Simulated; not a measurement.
Entries from a set of simulations; values are calculated unless marked as measured.

```yaml
crystal:
  lattice:
    - [4.69, 0.0, 0.0]
    - [0.0, 4.69, 0.0]
    - [0.0, 0.0, 4.69]
  atoms:
    - { symbol: Tl, position: [0.5, 0.5, 0.0] }
    - { symbol: Tl, position: [0.5, 0.0, 0.5] }
    - { symbol: Tl, position: [0.0, 0.5, 0.5] }
    - { symbol: Gd, position: [0.0, 0.0, 0.0], spin: 7.0 }
magnetization:
  spin_polarized: true
kpoints:
  mp_grid: { grid: [8, 8, 8] }
  band_path:
    path:
      - [[0.0, 0.0, 0.0], [0.0, 0.5, 0.0], [0.5, 0.5, 0.0], [0.0, 0.0, 0.0], [0.5, 0.5, 0.5], [0.0, 0.5, 0.0]]
      - [[0.5, 0.5, 0.5], [0.5, 0.5, 0.0]]
    npoints: 8
scf:
  occupations: { method: fermi_dirac, width: 0.05 }
  n_extra_bands: 10
hamiltonian:
  xc: lda
  pseudopotentials: { kind: paw }
  hubbard: [{ species: Gd, l: f, u_eff: 6 }]
output:
  forces: true
  stress: true
  dos:
    projected: true
    de: 0.05
    e_range: [-30, 12]
    nscf_kmesh: { grid: [10, 10, 10] }
  fatbands: true
  eigenstates:
    kpoints:
      - [0.0, 0.0, 0.0]
      - [0.0, 0.08333333, 0.0]
      - [0.0, 0.16666667, 0.0]
      - [0.0, 0.25, 0.0]
      - [0.0, 0.33333333, 0.0]
      - [0.0, 0.41666667, 0.0]
      # [... 44 more points ...]
      - [0.16666667, 0.0, 0.0]
      - [0.08333333, 0.0, 0.0]
    e_range: [-9.0, 4.0]
    unfold: { supercell_matrix: [[-1, 1, 1], [1, -1, 1], [1, 1, -1]] }
# title: Effective band structure of GdTl3
# method: DFT, LDA+U, plane-wave PAW, default files, scalar-relativistic
# program: unnamed code
# settings: cutoff 420 eV, 8×8×8 k-mesh, Fermi-Dirac occupations, smearing width 0.05 eV, collinear spin, photon energies (21.2, 40.8, 1486.7, 2150, 8047.8) eV, gaussian fwhm 0.2 eV, lorentzian fwhm at zero 0.1 eV, lorentzian slope 0.03 eV per eV, sample temperature 77 K, light linear, analyser angle 54.7 deg from the beam (unpolarised) or the polarisation (linear), emission gaussian fwhm 0.2 eV, DOS k mesh 10×10×10, DOS method tetrahedron, spectral half width 0.05 eV, supercell matrix ([-1, 1, 1], [1, -1, 1], [1, 1, -1]), primitive lattice ([0.0, 2.345, 2.345], [2.345, 0.0, 2.345], [2.345, 2.345, 0.0]) Å, paw, starting moments 0 0 0 7 μB
# cost: 1 run, 39 s in all on 2 threads of Arm Neoverse V1, shared host (the runs of this entry)
# notes: The run is spin-polarised, with a total moment of 7.22 μB a cell (absolute 7.31). The program’s warnings: filled band counts differ across k points. Band theory can’t give the multiplets or the screened and unscreened peaks that open f shells show in photoemission, so the f part is a rough guide. Spin–orbit coupling is left out, which matters for the heavy atoms here.
# least gap of the main run, on its meshes and path: under 0.05 eV or none
# weight of the stored levels near the edges (6 eV each way at most) held by levels of under half a state: 73 %, in 19.0 levels a point
# strongest listed peak within 13 eV of the zero, at 1486.7 eV: 11.4 eV binding, mostly Tl 5d
# strongest listed peak within 13 eV of the zero, at 21.2 eV: 1.1 eV binding, mostly Gd 5d
# Tl 5d centre of the filled part: -11.36 eV (9.9 states an atom)
```

[Logs are printed without paths, hosts, clocks, repeated set-up lines and the standing remarks that a program may print on its own settings, such as how far it seeks lower states.]

[Hosts, paths, dates, database ids (printed as entryN), source tags and the programs' standing remarks are cut or masked in the printed files.]

[Maps of the electrostatic potential energy from the program leave out the sawtooth potential of an applied field or a dipole correction, so their vacuum need not be flat; work functions include it.]
